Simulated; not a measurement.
**NMR shift of metallic TaAl3 from a Zeeman field**

Wanted: spin susceptibility and spin part of the Knight shift of TaAl3, from the response to a Zeeman field.

Calculated with an electronic-structure code; DFT, PBE, plane-wave PAW, default files (PAW set soft_2), collinear spin, scalar-relativistic.

## Step 1: The starting structure

The structure is tetragonal, space group I4/mmm (No. 139). Conventional cell: a = 3.841 Å, b = 3.841 Å, c = 8.540 Å, α = 90.00°, β = 90.00°, γ = 90.00°. Ta has 12 Al at 2.72 to 2.87 Å nearest. Nearest to Al lie 8 Al at 2.72 to 2.87 Å and 4 Ta at 2.87 Å. Al has 4 Ta at 2.72 Å and 8 Al at 2.87 Å nearest. Farther neighbours are not listed.

As a file:

```cif
data_structure
_symmetry_space_group_name_H-M 'I4/mmm'
_symmetry_Int_Tables_number 139
_cell_length_a 3.8412
_cell_length_b 3.8412
_cell_length_c 8.5402
_cell_angle_alpha 90.000
_cell_angle_beta 90.000
_cell_angle_gamma 90.000
_cell_volume 126.01
loop_
_atom_site_label
_atom_site_type_symbol
_atom_site_symmetry_multiplicity
_atom_site_Wyckoff_symbol
_atom_site_fract_x
_atom_site_fract_y
_atom_site_fract_z
_atom_site_occupancy
Ta1 Ta 2 b 0.50000 0.50000 0.00000 1
Al1 Al 4 d 0.50000 0.00000 0.25000 1
Al2 Al 2 a 0.00000 0.00000 0.00000 1
```

The cell is an entry of the Crystallography Open Database; it need not be the form that is stable at ambient conditions.

## Step 2: The crystal in a Zeeman field

A field acting on the spins alone polarises the electrons at the Fermi level, and through exchange the cores. The spin density that this leaves at a nucleus gives the contact field (2μ₀/3) μB ρ_s, and its ratio to B is the isotropic contact shift K; the spin-dipolar anisotropy is not included. The field, 400 T, is far above laboratory fields so that the moment stands clear of numerical noise; it splits the spins by 46 meV, against a smearing of 50 meV. The net moment comes from states near the Fermi level, so the mesh must be dense.

Contents of input.yaml:

```yaml
crystal:
  lattice:
    - [-1.9206, 1.9206, 4.2701]
    - [1.9206, -1.9206, 4.2701]
    - [1.9206, 1.9206, -4.2701]
  atoms:
    - { symbol: Ta, position: [0.5, 0.5, 0.0] }
    - { symbol: Al, position: [0.25, 0.75, 0.5] }
    - { symbol: Al, position: [0.75, 0.25, 0.5] }
    - { symbol: Al, position: [0.0, 0.0, 0.0] }
kpoints:
  mp_grid: { grid: [16, 16, 16] }
scf:
  lower_state_search: "off"
  occupations: { method: fermi_dirac, width: 0.05 }
  convergence: { dr2_threshold: 1.0e-10 }
hamiltonian:
  xc: pbe
output:
  efg:
    contact_densities: true
    quadrupole_moments_barn: { Ta: 3.17, Al: 0.1466 }
  forces: false
  dos: { de: 0.02 }
  write_density: true
  write_potential: true
  elf: true
  volumetric_format: npy
magnetization:
  spin_polarized: true
  magnetic_field: 400
```

Launch:

```sh
> dft run input.yaml --threads 4 --pin off --max-ram 8192MiB --backend cpu --events-out ev --progress --plain --runs-dir out
```

Numbers of over 12 decimals in the logs are rounded to 6 here.

Output:

```text
[a pick of lines, long numbers rounded; other set-up, energy and force rows are left out]
Functional definition: PBE
Basis set: ecut = 420 eV, 1219 PW (Γ)
Symmetry: 16 space group operations
k-points: 349 of 4096
SCF iter   1: F=—  HF=-11543.824121 eV  |F-HF|=—  |Δ(HF+E_count)|=         —  Δρ=2.95e-2 (↑2.87e-2 ↓2.95e-2)  dr2=5.46e-1  dr2_m=3.76e-1  M=2.508 μB ∫|m|=2.508 μB  ethr=2.99e-3  ⟨swp⟩=1.0  Hψ=87574  notcnv=0
SCF iter   2: F=—  HF=-11545.853306 eV  |F-HF|=—  |Δ(HF+E_count)|=         —  Δρ=2.73e-2 (↑2.73e-2 ↓2.57e-2)  dr2=6.24e-1  dr2_m=2.60e-1  M=0.295 μB ∫|m|=0.421 μB  β_m=0.30  ethr=2.48e-3  ⟨swp⟩=2.5  Hψ=17533  notcnv=0
preconditioner: auto → Kerker (q_TF=auto, 2.289 Å⁻¹)  [metal: Δε(μ)=0.007 eV  Ē_g=7.020 eV  σ=0.050 eV  W_gap=0.03  n_scr=10 (ndim 8)  ℏωp=17.5 eV  f_vac=0.000  D(μ)=1.07/eV (n_scr^D=2)]
SCF iter   3: F=—  HF=-11545.949616 eV  |F-HF|=—  |Δ(HF+E_count)|=   9.63e-2  Δρ=2.05e-2 (↑2.05e-2 ↓2.02e-2)  dr2=4.13e-1  dr2_m=1.46e-1  M=0.200 μB ∫|m|=0.320 μB  β_m=0.30  ethr=2.48e-3  ⟨swp⟩=1.0  Hψ=11879  notcnv=0
SCF iter   4: F=—  HF=-11545.913338 eV  |F-HF|=—  |Δ(HF+E_count)|=   3.63e-2  Δρ=1.28e-2 (↑1.09e-2 ↓1.28e-2)  dr2=2.61e-2  dr2_m=7.86e-2  M=0.142 μB ∫|m|=0.251 μB  β_m=0.30  ethr=1.88e-3  ⟨swp⟩=3.0  Hψ=23141  notcnv=0
SCF iter   5: F=—  HF=-11545.955893 eV  |F-HF|=—  |Δ(HF+E_count)|=   4.26e-2  Δρ=8.85e-3 (↑8.46e-3 ↓8.85e-3)  dr2=1.99e-3  dr2_m=4.28e-2  M=0.113 μB ∫|m|=0.209 μB  β_m=0.30  ethr=1.19e-4  ⟨swp⟩=2.4  Hψ=20180  notcnv=0  defer=61
SCF iter   6: F=—  HF=-11545.983153 eV  |F-HF|=—  |Δ(HF+E_count)|=   2.73e-2  Δρ=6.47e-3 (↑6.47e-3 ↓6.34e-3)  dr2=4.96e-4  dr2_m=2.35e-2  M=0.092 μB ∫|m|=0.175 μB  β_m=0.30  ethr=9.04e-6  ⟨swp⟩=2.0  Hψ=19092  notcnv=0  defer=61
SCF iter   7: F=—  HF=-11545.998613 eV  |F-HF|=—  |Δ(HF+E_count)|=   1.55e-2  Δρ=4.76e-3 (↑4.75e-3 ↓4.76e-3)  dr2=1.46e-5  dr2_m=1.30e-2  M=0.076 μB ∫|m|=0.147 μB  β_m=0.30  ethr=2.25e-6  ⟨swp⟩=2.0  Hψ=18370  notcnv=0  defer=61
SCF iter   8: F=—  HF=-11546.007138 eV  |F-HF|=—  |Δ(HF+E_count)|=   8.52e-3  Δρ=3.59e-3 (↑3.54e-3 ↓3.59e-3)  dr2=1.47e-5  dr2_m=7.33e-3  M=0.064 μB ∫|m|=0.125 μB  β_m=0.30  ethr=6.61e-8  ⟨swp⟩=3.4  Hψ=23890  notcnv=0  defer=61
SCF iter   9: F=—  HF=-11546.011942 eV  |F-HF|=—  |Δ(HF+E_count)|=   4.80e-3  Δρ=2.72e-3 (↑2.66e-3 ↓2.72e-3)  dr2=1.62e-5  dr2_m=4.17e-3  M=0.054 μB ∫|m|=0.106 μB  β_m=0.65  ethr=6.61e-8  ⟨swp⟩=3.2  Hψ=23137  notcnv=0  defer=61
SCF iter  10: F=—  HF=-11546.018583 eV  |F-HF|=—  |Δ(HF+E_count)|=   6.64e-3  Δρ=3.21e-4 (↑3.21e-4 ↓3.09e-4)  dr2=2.05e-6  dr2_m=5.72e-5  M=0.024 μB ∫|m|=0.038 μB  β_m=0.82  ethr=6.61e-8  ⟨swp⟩=3.9  Hψ=29425  notcnv=0  defer=61
SCF iter  11: F=—  HF=-11546.018721 eV  |F-HF|=—  |Δ(HF+E_count)|=         —  Δρ=2.20e-4 (↑2.20e-4 ↓1.90e-4)  dr2=2.09e-6  dr2_m=2.43e-5  M=0.016 μB ∫|m|=0.016 μB  β_m=0.82  ethr=9.33e-9  ⟨swp⟩=6.8  Hψ=57239  notcnv=0  defer=158
SCF iter  12: F=—  HF=-11546.018752 eV  |F-HF|=—  |Δ(HF+E_count)|=   3.10e-5  Δρ=8.88e-5 (↑8.07e-5 ↓8.88e-5)  dr2=2.13e-7  dr2_m=4.14e-6  M=0.018 μB ∫|m|=0.018 μB  β_m=0.91  ethr=9.33e-9  ⟨swp⟩=2.0  Hψ=24815  notcnv=0  defer=159
SCF iter  13: F=—  HF=-11546.018760 eV  |F-HF|=—  |Δ(HF+E_count)|=   7.84e-6  Δρ=2.41e-5 (↑2.41e-5 ↓1.26e-5)  dr2=3.17e-7  dr2_m=1.82e-7  M=0.019 μB ∫|m|=0.019 μB  β_m=0.92  ethr=9.67e-10  ⟨swp⟩=3.2  Hψ=23642  notcnv=0  defer=159
SCF iter  14: F=—  HF=-11546.018760 eV  |F-HF|=—  |Δ(HF+E_count)|=   3.81e-7  Δρ=6.29e-6 (↑4.47e-6 ↓6.29e-6)  dr2=6.43e-9  dr2_m=1.65e-8  M=0.019 μB ∫|m|=0.020 μB  β_m=0.96  ethr=9.67e-10  ⟨swp⟩=2.1  Hψ=18019  notcnv=0  defer=159
SCF iter  15: F=—  HF=-11546.018761 eV  |F-HF|=—  |Δ(HF+E_count)|=   5.36e-8  Δρ=5.06e-7 (↑5.06e-7 ↓4.94e-7)  dr2=1.61e-11  dr2_m=1.42e-10  M=0.019 μB ∫|m|=0.020 μB  β_m=0.98  ethr=1.00e-12  ⟨swp⟩=4.0  Hψ=48513  notcnv=0
SCF iter  16: F=-11546.018761 eV  HF=-11546.018761 eV  |F-HF|=3.64e-12  |Δ(HF+E_count)|=  6.02e-10  Δρ=5.10e-8 (↑5.10e-8 ↓4.87e-8)  dr2=3.71e-13  dr2_m=1.38e-12  M=0.019 μB ∫|m|=0.020 μB  β_m=0.99  ethr=1.00e-12  ⟨swp⟩=3.0  Hψ=26854  notcnv=0
SCF iter  17: F=-11546.018761 eV  HF=-11546.018761 eV  |F-HF|=0.00e0  |Δ(HF+E_count)|=  1.82e-12  Δρ=4.28e-9 (↑4.28e-9 ↓4.10e-9)  dr2=9.80e-15  dr2_m=8.37e-15  M=0.019 μB ∫|m|=0.020 μB  ethr=1.00e-12  ⟨swp⟩=1.0  Hψ=26078  notcnv=0
SCF converged after 17 iterations
Magnetization: 0.0190 μB (11.0095 up, 10.9905 down)
Absolute magnetization: 0.0199 μB (∫|ρ↑−ρ↓|, with the PAW one-centre terms)
Per-site moments (μB) at R_I (Å): [(0.010758, 1.120407), (0.000383329, 1.120407), (0.000383329, 1.120407), (0.000562896, 1.120407)]
Free energy (F): -11546.018761 eV
Fermi energy:    11.819645 eV
--- PAW observables at the nuclei: V_zz in 10²¹ V/m², potentials from the cell's mean, atoms counted from 1 ---
  atom   1  Ta V_zz =   -23.132697   η = 0.0000   by run symmetry: allowed   C_q = -1773.1272 MHz
            electrostatic potential = -14491.054525 V   contact ρ = 8154426.230613 e/Å³   contact ρ_s (e/Å³): all electrons +0.048605, valence +0.057148
  atom   2  Al V_zz =    -0.920985   η = 0.0000   by run symmetry: allowed   C_q = -3.2647 MHz
            electrostatic potential = -1235.315603 V   contact ρ = 10083.720085 e/Å³   contact ρ_s (e/Å³): all electrons -0.008303, valence -0.008425
  atom   3  Al V_zz =    -0.920985   η = 0.0000   by run symmetry: allowed   C_q = -3.2647 MHz
            electrostatic potential = -1235.315603 V   contact ρ = 10083.720085 e/Å³   contact ρ_s (e/Å³): all electrons -0.008303, valence -0.008425
  atom   4  Al V_zz =    +4.250052   η = 0.0000   by run symmetry: allowed   C_q = +15.0655 MHz
            electrostatic potential = -1235.335441 V   contact ρ = 10086.727580 e/Å³   contact ρ_s (e/Å³): all electrons -0.007926, valence -0.008026
--- Band table (eV; the first three rows and the last of 698) ---
  k-point 0 ↑: bands = ["-55.8503", "-22.4751", "-22.4751", "-22.2953", "0.8538", "7.7595", "8.7750", "8.9293", "9.5432", "9.5432", "11.9375", "13.0651", "13.0651", "13.5006", "13.7390", "16.1544", "16.7113"]
  k-point 1 ↑: bands = ["-55.8502", "-22.4770", "-22.4767", "-22.2951", "0.9428", "7.8415", "8.5655", "8.8984", "9.2915", "9.7651", "11.4152", "13.1794", "13.2402", "13.6557", "13.8539", "16.2936", "16.7332"]
  k-point 2 ↑: bands = ["-55.8500", "-22.4823", "-22.4812", "-22.2943", "1.2073", "8.0787", "8.2327", "8.7279", "8.8245", "10.0963", "10.4450", "13.4011", "13.4758", "13.5305", "14.6862", "16.3110", "16.8330"]
  k-point 348 ↓: bands = ["-55.7987", "-22.4224", "-22.4224", "-22.2461", "2.9984", "3.1544", "8.4111", "10.4534", "10.4534", "10.5420", "11.8033", "11.8033", "12.1948", "14.7322", "17.0769", "17.4293", "17.4434"]
```

Run time: 24 s. Hardware: 4 threads of Arm Neoverse V1, shared host; peak memory 0.85 GiB; 93 s of CPU time.

The moment is 0.0190 μB a cell, a spin susceptibility of 6.64 × 10⁻⁶ emu per mole of atoms. With 7.769 T for 1 e/Å³:

```
 site  nucleus  contact shift (ppm)  from valence states  rest (mostly cores)
   Ta    181Ta                  944                 1110                 -166
Al(1)     27Al                 -161                 -164                  2.4
Al(2)     27Al                 -154                 -156                  1.9
```

The split depends on the files: semicore shells that they treat as valence count in the first part.

## Step 3: Is the response linear?

The shift is a ratio that holds only while the moment grows in step with the field, so the field is doubled.

input.yaml, as its differences from that of step 2:

```diff
@@ -23,9 +23,4 @@
   forces: false
-  dos: { de: 0.02 }
-  write_density: true
-  write_potential: true
-  elf: true
-  volumetric_format: npy
 magnetization:
   spin_polarized: true
-  magnetic_field: 400
+  magnetic_field: 800
```

Output:

```text
[a pick of lines, long numbers rounded; other set-up, energy and force rows are left out]
[...]
Basis set: ecut = 420 eV, 1219 PW (Γ)
[... 1 set-up line as in the run before ...]
k-points: 349 of 4096
[...]
SCF converged after 17 iterations
Magnetization: 0.0368 μB (11.0184 up, 10.9816 down)
Absolute magnetization: 0.0383 μB (∫|ρ↑−ρ↓|, with the PAW one-centre terms)
Per-site moments (μB) at R_I (Å): [(0.020569, 1.120407), (0.000780849, 1.120407), (0.000780849, 1.120407), (0.00116006, 1.120407)]
Free energy (F): -11546.019410 eV
Fermi energy:    11.824773 eV
[...]
atom   1  Ta V_zz =   -23.110407   η = 0.0000   by run symmetry: allowed   C_q = -1771.4187 MHz
[...]
atom   2  Al V_zz =    -0.921508   η = 0.0000   by run symmetry: allowed   C_q = -3.2665 MHz
[...]
atom   3  Al V_zz =    -0.921508   η = 0.0000   by run symmetry: allowed   C_q = -3.2665 MHz
[...]
atom   4  Al V_zz =    +4.248614   η = 0.0000   by run symmetry: allowed   C_q = +15.0604 MHz
[...]
```

Elapsed: 21 s, on 4 threads; peak memory 0.84 GiB.

The moment goes from 0.0190 to 0.0368 μB, a factor of 1.93, and the shift of Ta from 944 to 1110 ppm. The response is not linear at these fields: Ta moves by +170 ppm, Al(1) moves by +8 ppm and Al(2) moves by +8 ppm, so the values depend on the field used.

## Step 4: Other settings

Each row names what differs in the settings from the first run, the PAW files staying the same unless named (PBE, default files (PAW set soft_2), mesh 16×16×16, fermi dirac smearing of 0.05 eV, cutoff 420 eV, 400 T). Shifts in ppm; times on 4 threads of Arm Neoverse V1, shared host.

```
           run  time  χ_s (10⁻⁶ emu/mol)    Ta  Al(1)  Al(2)
     first run  24 s                6.64   944   -161   -154
        PBEsol  20 s                6.59  1060   -138   -138
volume × 1.040  21 s                7.42  2160   -174   -173
           LDA  21 s                6.17   611   -100   -110
```

## Step 5: Results

```
181Ta contact shift       : 944 ppm
27Al contact shift, Al(1) : -161 ppm
27Al contact shift, Al(2) : -154 ppm
spin susceptibility       : 6.64 × 10⁻⁶ emu per mole of atoms
```

What this shows: The spin part of the Knight shift is 944 ppm on Ta, -161 ppm on Al(1) and -154 ppm on Al(2) in the first run. For its size, with shifts under 60 ppm counted as 60, Ta moves most with the settings. No row of the table has a finer mesh on this cell, so the value may still hold a sampling error. Another functional changes the shift of Ta by +13 % (PBEsol) and -35 % (LDA). Over the rows of this table on the first cell the shift spans 611 to 1060 ppm on Ta, -161 to -100 ppm on Al(1) and -154 to -110 ppm on Al(2). 1 further run of this session (failed, refused or on trial settings) is not shown. The orbital shift is left out; on d- and f-block metals such as Ta it can be large. Spin-orbit coupling is missing.

[Logs are printed without paths, hosts, clocks, repeated set-up lines and the standing remarks that a program may print on its own settings, such as how far it seeks lower states.]

[Hosts, paths, dates, database ids (printed as entryN), source tags and the programs' standing remarks are cut or masked in the printed files.]
